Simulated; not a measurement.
## CsSn2Br5 (I4/mcm): converging the G0W0 gap

Wanted: a G0W0 gap for CsSn2Br5 (I4/mcm) that is converged in bands and cutoff, or an estimate of the limit.

Program: an electronic-structure code. Level of theory: G0W0 on LDA, plane waves, PAW. Results are calculated unless marked as measured.

## Step 1: Starting point

It takes space group I4/mcm (No. 140, tetragonal). The conventional cell has a = 8.483 Å, b = 8.483 Å, c = 15.280 Å, α = 90.00°, β = 90.00°, γ = 90.00°. Cs has 10 Br at 3.69 to 3.82 Å nearest. Nearest to Sn lie 4 Br at 2.74 to 3.11 Å. Br has 4 Sn at 3.11 Å and 2 Cs at 3.82 Å nearest. Nearest to Br lie 3 Sn at 2.74 to 3.50 Å and 2 Cs at 3.69 Å. Farther neighbours and most contacts between anions are not listed.

The cell and positions come from the Crystallography Open Database and are kept as given unless a step says otherwise. Spin-orbit coupling is left out unless a step names it. The default PAW set here is soft_2. Its files were made with PBE.

## Step 2: 175 empty bands, screening to 27 eV

G0W0 replaces the xc potential by the self-energy, built once from these orbitals. Only a window of levels is corrected, while the sums run over the empty bands that the input names.

input.yaml reads:

```yaml
crystal:
  lattice:
    - [-4.2415, 4.2415, 7.64]
    - [4.2415, -4.2415, 7.64]
    - [4.2415, 4.2415, -7.64]
  atoms:
    - { symbol: Cs, position: [0.75, 0.75, 0.0] }
    - { symbol: Cs, position: [0.25, 0.25, 0.0] }
    - { symbol: Sn, position: [0.8191, 0.3191, 0.1382] }
    - { symbol: Sn, position: [0.3191, 0.1809, 0.5] }
    - { symbol: Sn, position: [0.1809, 0.6809, 0.8618] }
    - { symbol: Sn, position: [0.6809, 0.8191, 0.5] }
    - { symbol: Br, position: [0.5, 0.5, 0.0] }
    - { symbol: Br, position: [0.0, 0.0, 0.0] }
    - { symbol: Br, position: [0.7886, 0.2886, 0.8204] }
    - { symbol: Br, position: [0.2886, 0.4682, 0.5] }
    - { symbol: Br, position: [0.4682, 0.9682, 0.1796] }
    - { symbol: Br, position: [0.9682, 0.7886, 0.5] }
    - { symbol: Br, position: [0.7114, 0.5318, 0.5] }
    - { symbol: Br, position: [0.2114, 0.7114, 0.1796] }
    - { symbol: Br, position: [0.0318, 0.2114, 0.5] }
    - { symbol: Br, position: [0.5318, 0.0318, 0.8204] }
kpoints:
  mp_grid: { grid: [2, 2, 2] }
hamiltonian:
  xc: lda
scf:
  occupations: { method: fixed }
gw:
  n_empty_bands: 175
  ecut_chi: 27
  qp_bands: [v4, c4]
  qp_kpoints: band_edges
  screening: { model: contour_deformation }
```

Started as:

```bash
dft run input.yaml --threads 3 --pin off --max-ram 92160MiB --backend cuda --events-out ev --progress --plain --runs-dir out --devices 1 --max-vram 13GiB  # rebuilt from the run's record
```

Numbers of over 12 decimals in the logs are rounded to 6 here.

Log:

```text
GPUs: using 1 of 1 available (devices: 1).
Engine: dft, x86_64-unknown-linux-gnu
Pseudopotentials: kind: paw
Pseudopotential: Cs, paw, valence charge 9, recommended cutoff 420 eV (normal), Cs.paw
Pseudopotential: Sn, paw, valence charge 14, recommended cutoff 420 eV (normal), Sn.paw
Pseudopotential: Br, paw, valence charge 7, recommended cutoff 420 eV (normal), Br.paw
Functional definition: SPW92
  exchange = slater_x
  correlation = pw_c
concurrent solve slots: 2 of 3 are kept, ahead of what memory takes: no pass of the eigensolver takes more rounds on 2
device memory: the entry about to start is reckoned to put 4.1 GiB on a device that reports 46.3 GiB free (of which the cap on the GPU budget leaves the run 13.0 GiB)
GPU FFT provider: cuFFT
GPU libraries: cuBLAS 13.8.2, cuFFT 12.4.0, cuSOLVER 12.3.4
Crystal: 16 atoms, lattice volume = 549.784 Å³
Basis set: ecut = 420 eV, 10805 PW (Γ)
Bands: 88, of which v1, the nominal top of the filled ones, is band 72 counted from 1 (71 counted from 0)
Symmetry: 16 space group operations
Space group: I4/mcm (ITA 140), of the structure as read, at distance tolerance 8.2e-5 Å
k-points: 4 of 8
Non-local potential: Cs, projectors of the file, l = 0: 3, l = 1: 2, l = 2: 2, l = 3: 2
Non-local potential: Sn, projectors of the file, l = 0: 2, l = 1: 2, l = 2: 2, l = 3: 2
Non-local potential: Br, projectors of the file, l = 0: 2, l = 1: 2, l = 2: 2
PAW form: soft (Blöchl's): semilocal exchange-correlation on the pseudo side does not see the compensation charge
PAW frozen core: Cs, regenerated for the run's functional, and the local potential with it (the file was generated under x = pbe(κ = 0.804, μ = 0.219515), c = pbe(β = 0.066725))
PAW frozen core: Sn, regenerated for the run's functional, and the local potential with it (the file was generated under x = pbe(κ = 0.804, μ = 0.219515), c = pbe(β = 0.066725))
PAW frozen core: Br, regenerated for the run's functional, and the local potential with it (the file was generated under x = pbe(κ = 0.804, μ = 0.219515), c = pbe(β = 0.066725))
PAW one-centre angular grid: Cs, 194 points (default); XC on 64 Gauss nodes
PAW one-centre angular grid: Sn, 590 points (default); XC on 64 Gauss nodes
PAW one-centre angular grid: Br, 110 points (default); XC on 64 Gauss nodes
Initial density: superposition of atomic densities (neutral atoms: chi_scale 0, normalization atom), corrected by the library's trained network
Initial wavefunctions: pseudopotential atomic-orbital guess
GPU buffer pool allocated for 373248 grid points (all kernels)
GPU transforms: local potential and band sums: pruned to the plane-wave sphere, on 72×72×72
Functional: x = slater, c = lda
SCF iter   1: F=—  HF=-61482.890337 eV  |F-HF|=—  |Δ(HF+E_count)|=         —  Δρ=4.29e-3  dr2=6.44e-2  ethr=1.77e-3  ⟨swp⟩=5.8  Hψ=1226  notcnv=0  defer=54
preconditioner: auto → Resta (q_TF=auto, 2.182 Å⁻¹)  ε∞=3.8  [insulator: Δε(μ)=2.253 eV  Ē_g=9.506 eV  n_scr=88 (ndim 8)  ℏωp=15.8 eV  f_vac=0.054  ε∞_Penn≈3.8]
SCF iter   2: F=—  HF=-61482.876993 eV  |F-HF|=—  |Δ(HF+E_count)|=   1.33e-2  Δρ=2.15e-3  dr2=1.87e-2  ethr=4.47e-5  ⟨swp⟩=2.2  Hψ=686  notcnv=0  defer=56
SCF iter   3: F=—  HF=-61482.872773 eV  |F-HF|=—  |Δ(HF+E_count)|=   4.22e-3  Δρ=3.45e-4  dr2=8.53e-4  ethr=1.30e-5  ⟨swp⟩=2.2  Hψ=436  notcnv=0  defer=56
SCF iter   4: F=—  HF=-61482.872726 eV  |F-HF|=—  |Δ(HF+E_count)|=   4.68e-5  Δρ=9.19e-5  dr2=8.39e-5  ethr=5.92e-7  ⟨swp⟩=2.2  Hψ=525  notcnv=0  defer=56
SCF iter   5: F=—  HF=-61482.872732 eV  |F-HF|=—  |Δ(HF+E_count)|=   5.75e-6  Δρ=2.50e-5  dr2=6.37e-6  ethr=5.83e-8  ⟨swp⟩=2.0  Hψ=459  notcnv=0  defer=50
SCF iter   6: F=—  HF=-61482.872732 eV  |F-HF|=—  |Δ(HF+E_count)|=   6.83e-7  Δρ=7.23e-6  dr2=4.23e-7  ethr=4.43e-9  ⟨swp⟩=2.0  Hψ=574  notcnv=0  defer=50
SCF iter   7: F=-61482.872732 eV  HF=-61482.872732 eV  |F-HF|=2.98e-8  |Δ(HF+E_count)|=   1.69e-8  Δρ=2.27e-6  dr2=4.58e-8  ethr=6.94e-11  ⟨swp⟩=18.0  Hψ=2068  notcnv=0
SCF 1 converged in 7 iterations: F = -61482.872732 eV  dr2 = 4.58e-8
  greatest PAW one-centre occupation: 0.993 electrons in one spin orbital (limit 2), on the Sn atom at site 2 (counted from 0), in its partial waves of l = 2
concurrent solve slots: 2 of 3 are kept, ahead of what memory takes: no pass of the eigensolver takes more rounds on 2
device memory: the entry about to start is reckoned to put 4.6 GiB (of the 4.7 GiB reckoned in all, the device holds 0.1 GiB already) on a device that reports 46.1 GiB free (of which the cap on the GPU budget leaves the run 12.9 GiB)
NSCF: frozen V_eff on 4 k-points
the band table was solved once the SCF had ended and its energy, with any forces and stress, was formed, with the checks that follow a solve (1477 applications of the Hamiltonian). They found nothing against the state; the energy, forces and stress were not computed again (output.eigenvalues in the input reference)
concurrent solve slots: 2 of 3 are kept, ahead of what memory takes: no pass of the eigensolver takes more rounds on 2
device memory: the entry about to start is reckoned to put 3.5 GiB on a device that reports 46.2 GiB free (of which the cap on the GPU budget leaves the run 13.0 GiB)
NSCF: frozen V_eff on 4 k-points
G₀W₀ screening: q 1/4
[... further progress lines ...]
device memory: the entry about to start is reckoned to put 1.5 GiB on a device that reports 45.0 GiB free (of which the cap on the GPU budget leaves the run 13.0 GiB)
NSCF: frozen V_eff on 1 k-points
device memory: the entry about to start is reckoned to put 1.5 GiB on a device that reports 45.0 GiB free (of which the cap on the GPU budget leaves the run 13.0 GiB)
NSCF: frozen V_eff on 1 k-points
device memory: the entry about to start is reckoned to put 1.5 GiB on a device that reports 45.0 GiB free (of which the cap on the GPU budget leaves the run 13.0 GiB)
NSCF: frozen V_eff on 1 k-points
SCF converged after 7 iterations
Free energy (F): -61482.872732 eV
Harris-Foulkes:  -61482.872732 eV  (|F-HF|=2.98e-8)
Internal energy: -61482.872732 eV  (E = F + TS)
E sigma→0 (E₀):  -61482.872732 eV
Fermi energy:    3.229121 eV
--- Per-component energies (eV) ---
  E_band       = -915.625208
  E_kinetic    = 2362.464323
  E_local      = -8744.131099  (includes V_loc(G=0)·N_el)
  E_nonlocal   = 668.014532
  E_hartree    = 4026.795759
  E_xc         = -4474.882873
  E_vxc        = -1695.949188  (∫ρ·V_xc dr)
  E_paw        = -47375.139657  (= ΣΔE_a)
  E_vpaw       = -1559.617101  (= ΣTr[D̂ρ^β])
  E_aug_tail   = -0.000006  (compensation charges beyond the density's cutoff)
  E_ewald      = -7950.299530
  E_core_change = 4.305818  (= ΣΔE_core)
  E_smearing   = -0.000000  (= −TS)
  E_closure    = 0.000000  (closes the sum)
  Σ components = -61482.872732   (vs F -61482.872732, Δ=0.00e0)
--- Band table (eV) ---
  k-point 0: bands = [... 68 lower, 2.6340, 2.7201, 3.0024, 3.0024, 5.5336, 6.1715, 6.6748, 6.8147, ... 12 higher]
  k-point 1: bands = [... 68 lower, 2.9170, 2.9657, 3.0597, 3.2068, 5.8607, 5.8607, 6.7963, 6.8721, ... 12 higher]
  k-point 2: bands = [... 68 lower, 2.6449, 2.6449, 3.2291, 3.2291, 6.6124, 6.6124, 6.7500, 6.7500, ... 12 higher]
  k-point 3: bands = [... 68 lower, 2.7661, 2.9199, 3.0500, 3.0500, 5.5205, 5.9568, 6.2021, 6.8454, ... 12 higher]
--- G₀W₀: contour deformation, 5 samples at zero and on the imaginary axis and 1 off it, 8 q-points, 175 empty bands' worth ---
  eigenvalues of the whole cell's RPA ε∞ on this k-mesh (on a slab, of 1 + 4πα/V) = 3.6609, 5.2328, 5.2328; static W/v taken at q = 0 is 0.213040
  bands read: the sum over 247 bands ends inside a degenerate multiplet in 1 slot, whose members it reads at an even weight; the widest, k=2: bands 247 to 248 (counted from 1) at 1/2 each
  gw.qp_kpoints: band_edges: 4 of 4 stored k-points solved, in 1 pass; an edge of the gap read off the rows below is read off those points alone
    ik  band        ε_KS         Σx   Σc(E_QP)       V_xc       Z   E_QP_lin       E_QP  E_QP is
     0    69      2.6340   -19.5188     3.2606   -16.0237  0.7569     2.3983     2.3995  root
     0    70      2.7201   -17.8190     2.4252   -15.3961  0.7644     2.7225     2.7225  root
     0    71      3.0024   -17.8918     2.2247   -15.7891  0.7727     3.1242     3.1245  root
     0    72      3.0024   -17.8918     2.2247   -15.7891  0.7727     3.1242     3.1245  root
     0    73      5.5336    -7.4682    -2.9855   -11.7923  0.7955     6.9039     6.8722  root
     0    74      6.1715    -9.4290    -2.8091   -13.6192  0.7909     7.5887     7.5526  root
     0    75      6.6748    -7.8212    -3.0845   -12.2172  0.7956     8.0201     7.9864  root
     0    76      6.8147    -7.9826    -2.9964   -12.3448  0.7952     8.2170     8.1805  root
     1    69      2.9170   -18.3105     2.4566   -15.8743  0.7682     2.9375     2.9375  root
     1    70      2.9657   -18.2302     2.3829   -15.9027  0.7692     3.0210     3.0211  root
     1    71      3.0597   -17.9807     2.2251   -15.8943  0.7729     3.1981     3.1984  root
     1    72      3.2068   -18.3138     2.2429   -16.2334  0.7736     3.3689     3.3693  root
     1    73      5.8607    -8.7547    -2.8350   -12.9380  0.7941     7.2414     7.2089  root
     1    74      5.8607    -8.7547    -2.8350   -12.9380  0.7941     7.2414     7.2089  root
     1    75      6.7963    -7.8176    -3.0017   -12.1375  0.8003     8.1475     8.1146  root
     1    76      6.8721    -7.7727    -3.0513   -12.1525  0.7960     8.2358     8.2006  root
     2    69      2.6449   -18.0958     2.5074   -15.5816  0.7648     2.6380     2.6380  root
     2    70      2.6449   -18.0958     2.5074   -15.5816  0.7648     2.6380     2.6380  root
     2    71      3.2291   -18.5228     2.3656   -16.2572  0.7723     3.3290     3.3292  root
     2    72      3.2291   -18.5228     2.3656   -16.2572  0.7723     3.3290     3.3292  root
     2    73      6.6124    -8.4956    -3.0255   -12.8982  0.7890     8.0302     7.9895  root
     2    74      6.6124    -8.4956    -3.0255   -12.8982  0.7890     8.0302     7.9895  root
     2    75      6.7500    -8.3744    -3.0776   -12.8238  0.7905     8.1639     8.1218  root
     2    76      6.7500    -8.3744    -3.0776   -12.8238  0.7905     8.1639     8.1218  root
     3    69      2.7661   -19.8213     3.2695   -16.3372  0.7583     2.5505     2.5515  root
     3    70      2.9199   -18.4723     2.4504   -16.0666  0.7695     2.9646     2.9646  root
     3    71      3.0500   -17.9370     2.2269   -15.8369  0.7728     3.1766     3.1769  root
     3    72      3.0500   -17.9370     2.2269   -15.8369  0.7728     3.1766     3.1769  root
     3    73      5.5205    -7.4248    -2.9835   -11.7419  0.7958     6.8855     6.8541  root
     3    74      5.9568    -8.6249    -2.8782   -12.8437  0.7947     7.3298     7.2974  root
     3    75      6.2021    -7.1386    -3.0481   -11.4114  0.8032     7.4530     7.4267  root
     3    76      6.8454    -8.7846    -2.8529   -12.9785  0.7975     8.2203     8.1864  root
```

The job ended after 16 s (1 × NVIDIA H100 80GB HBM3 (shared by 6 runs) with 3 threads of AMD EPYC 7R13 (Zen 3), shared host; peak memory 1.5 GiB; 21 s of CPU time).

Reading the cycles: dr2 is the Hartree energy of the density residual (eV), the measure of convergence; HF is the Harris–Foulkes estimate of the energy, which meets the free energy F at convergence.

This step gave:

* bands summed: 247
* RPA ε∞ on this mesh (eigenvalues): 3.661, 5.233, 5.233
* plane waves in the screening matrix: 171
* q-points in the mesh: 8
* G0W0 gap on the mesh: 3.485 eV
* k of the valence top: 0, 0, -0.5
* k of the conduction bottom: -0.5, -0.5, -0.5
* starting gap on the mesh: 2.291 eV
* Z at the valence top: 0.7736
* Z at the conduction bottom: 0.7958
* least direct G0W0 gap on the computed points: 3.677 eV

The gap on the mesh goes from 2.29 eV to 3.48 eV, a correction of +1.19 eV, though a band edge has moved to another state.

## Step 3: 495 empty bands, screening to 54 eV

Bands and screening cutoff are moved together, since each hides the error of the other.

Changes to input.yaml since step 2:

```diff
@@ -29,4 +29,4 @@
 gw:
-  n_empty_bands: 175
-  ecut_chi: 27
+  n_empty_bands: 495
+  ecut_chi: 54
   qp_bands: [v4, c4]
```

Log:

```text
GPUs: using 1 of 1 available (devices: 1).
[...]
GPU FFT provider: cuFFT
GPU libraries: cuBLAS 13.8.2, cuFFT 12.4.0, cuSOLVER 12.3.4
Crystal: 16 atoms, lattice volume = 549.784 Å³
Basis set: ecut = 420 eV, 10805 PW (Γ)
Bands: 88, of which v1, the nominal top of the filled ones, is band 72 counted from 1 (71 counted from 0)
Symmetry: 16 space group operations
[...]
k-points: 4 of 8
[...]
GPU buffer pool allocated for 373248 grid points (all kernels)
[...]
SCF iter   1: F=—  HF=-61482.890337 eV  |F-HF|=—  |Δ(HF+E_count)|=         —  Δρ=4.29e-3  dr2=6.44e-2  ethr=1.77e-3  ⟨swp⟩=5.8  Hψ=1226  notcnv=0  defer=54
[...]
SCF iter   7: F=-61482.872732 eV  HF=-61482.872732 eV  |F-HF|=2.98e-8  |Δ(HF+E_count)|=   1.69e-8  Δρ=2.27e-6  dr2=4.58e-8  ethr=6.94e-11  ⟨swp⟩=18.0  Hψ=2068  notcnv=0
SCF 1 converged in 7 iterations: F = -61482.872732 eV  dr2 = 4.58e-8
[...]
NSCF: frozen V_eff on 4 k-points
[...]
G₀W₀ screening: q 1/4
[... further progress lines ...]
[...]
SCF converged after 7 iterations
Free energy (F): -61482.872732 eV
[...]
Internal energy: -61482.872732 eV  (E = F + TS)
E sigma→0 (E₀):  -61482.872732 eV
Fermi energy:    3.229121 eV
[...]
--- Band table (eV) ---
  k-point 0: bands = [... 68 lower, 2.6340, 2.7201, 3.0024, 3.0024, 5.5336, 6.1715, 6.6748, 6.8147, ... 12 higher]
  k-point 1: bands = [... 68 lower, 2.9170, 2.9657, 3.0597, 3.2068, 5.8607, 5.8607, 6.7963, 6.8721, ... 12 higher]
  k-point 2: bands = [... 68 lower, 2.6449, 2.6449, 3.2291, 3.2291, 6.6124, 6.6124, 6.7500, 6.7500, ... 12 higher]
  k-point 3: bands = [... 68 lower, 2.7661, 2.9199, 3.0500, 3.0500, 5.5205, 5.9568, 6.2021, 6.8454, ... 12 higher]
[...]
0    69      2.6340   -19.5188     2.9856   -16.0237  0.7509     2.1187     2.1245  root
     0    70      2.7201   -17.8190     2.0785   -15.3961  0.7581     2.3734     2.3758  root
     0    71      3.0024   -17.8918     1.8293   -15.7891  0.7660     2.7277     2.7290  root
     0    72      3.0024   -17.8918     1.8293   -15.7891  0.7660     2.7277     2.7290  root
     0    73      5.5336    -7.4682    -3.3811   -11.7923  0.7898     6.4910     6.4766  root
     0    74      6.1715    -9.4290    -3.1982   -13.6192  0.7837     7.1801     7.1634  root
     0    75      6.6748    -7.8212    -3.4249   -12.2172  0.7898     7.6627     7.6458  root
     0    76      6.8147    -7.9826    -3.3694   -12.3448  0.7889     7.8248     7.8074  root
[...]
3    73      5.5205    -7.4248    -3.3771   -11.7419  0.7901     6.4747     6.4605  root
     3    74      5.9568    -8.6249    -3.2519   -12.8437  0.7882     6.9389     6.9236  root
     3    75      6.2021    -7.1386    -3.3567   -11.4114  0.7983     7.1316     7.1180  root
     3    76      6.8454    -8.7846    -3.2074   -12.9785  0.7906     7.8485     7.8318  root
```

Wall time 17 s (1 × NVIDIA H100 80GB HBM3 (shared by 6 runs) with 3 threads); peak memory 2.1 GiB; 26 s of CPU time.

Numbers from this step:

- bands summed: 567
- RPA ε∞ on this mesh (eigenvalues): 3.640, 5.164, 5.164
- plane waves in the screening matrix: 493
- q-points in the mesh: 8
- G0W0 gap on the mesh: 3.488 eV
- k of the valence top: 0, 0, -0.5
- k of the conduction bottom: -0.5, -0.5, -0.5
- starting gap on the mesh: 2.291 eV
- Z at the valence top: 0.7662
- Z at the conduction bottom: 0.7901
- least direct G0W0 gap on the computed points: 3.681 eV

Against the run with 2×2×2 mesh, 175 empty bands, screening to 27 eV, the gap moves by +0.003 eV.

## Step 4: 1065 empty bands, screening to 90 eV

Changes to input.yaml since step 3:

```diff
@@ -29,4 +29,4 @@
 gw:
-  n_empty_bands: 495
-  ecut_chi: 54
+  n_empty_bands: 1065
+  ecut_chi: 90.0
   qp_bands: [v4, c4]
```

Log:

```text
GPUs: using 1 of 1 available (devices: 1).
[...]
GPU FFT provider: cuFFT
GPU libraries: cuBLAS 13.8.2, cuFFT 12.4.0, cuSOLVER 12.3.4
Crystal: 16 atoms, lattice volume = 549.784 Å³
Basis set: ecut = 420 eV, 10805 PW (Γ)
Bands: 88, of which v1, the nominal top of the filled ones, is band 72 counted from 1 (71 counted from 0)
Symmetry: 16 space group operations
[...]
k-points: 4 of 8
[...]
0    76      6.8147    -7.9826    -3.5782   -12.3448  0.7870     7.6090     7.5987  root
[...]
3    73      5.5205    -7.4248    -3.5777   -11.7419  0.7891     6.2683     6.2599  root
     3    74      5.9568    -8.6249    -3.4586   -12.8437  0.7865     6.7260     6.7171  root
     3    75      6.2021    -7.1386    -3.5191   -11.4114  0.7969     6.9646     6.9557  root
     3    76      6.8454    -8.7846    -3.4129   -12.9785  0.7882     7.6364     7.6264  root
[key lines of the parts left out:]
SCF converged after 7 iterations
Free energy (F): -61482.872732 eV
Fermi energy:    3.229121 eV
```

Wall time 31 s (1 × NVIDIA H100 80GB HBM3 (shared by 6 runs) with 3 threads); peak memory 3.2 GiB; 44 s of CPU time.

This step gave:

| Property | Result |
| --- | --- |
| bands summed | 1137 |
| RPA ε∞ on this mesh (eigenvalues) | 3.628, 5.141, 5.141 |
| plane waves in the screening matrix | 1071 |
| G0W0 gap on the mesh | 3.569 eV |
| k of the valence top | 0, 0, -0.5 |
| k of the conduction bottom | -0.5, -0.5, -0.5 |
| starting gap on the mesh | 2.291 eV |
| least direct G0W0 gap on the computed points | 3.753 eV |

Against the run with 2×2×2 mesh, 495 empty bands, screening to 54 eV, the gap moves by +0.08 eV.

[end of part 1 of 2]

[Paths, hosts, dates, memory and timing lines, banners, echoed tables and standing remarks are left out of the program output.]

[Logs are printed without paths, hosts, clocks, repeated set-up lines and the standing remarks that a program may print on its own settings, such as how far it seeks lower states.]

[Runs of the session that timed out or met a known fault of the program may be left out.]

[Cells called generated may have been cut or substituted from an entry of the Crystallography Open Database or the Materials Project.]

[Hosts, paths, dates, database ids (printed as entryN), source tags and the programs' standing remarks are cut or masked in the printed files.]
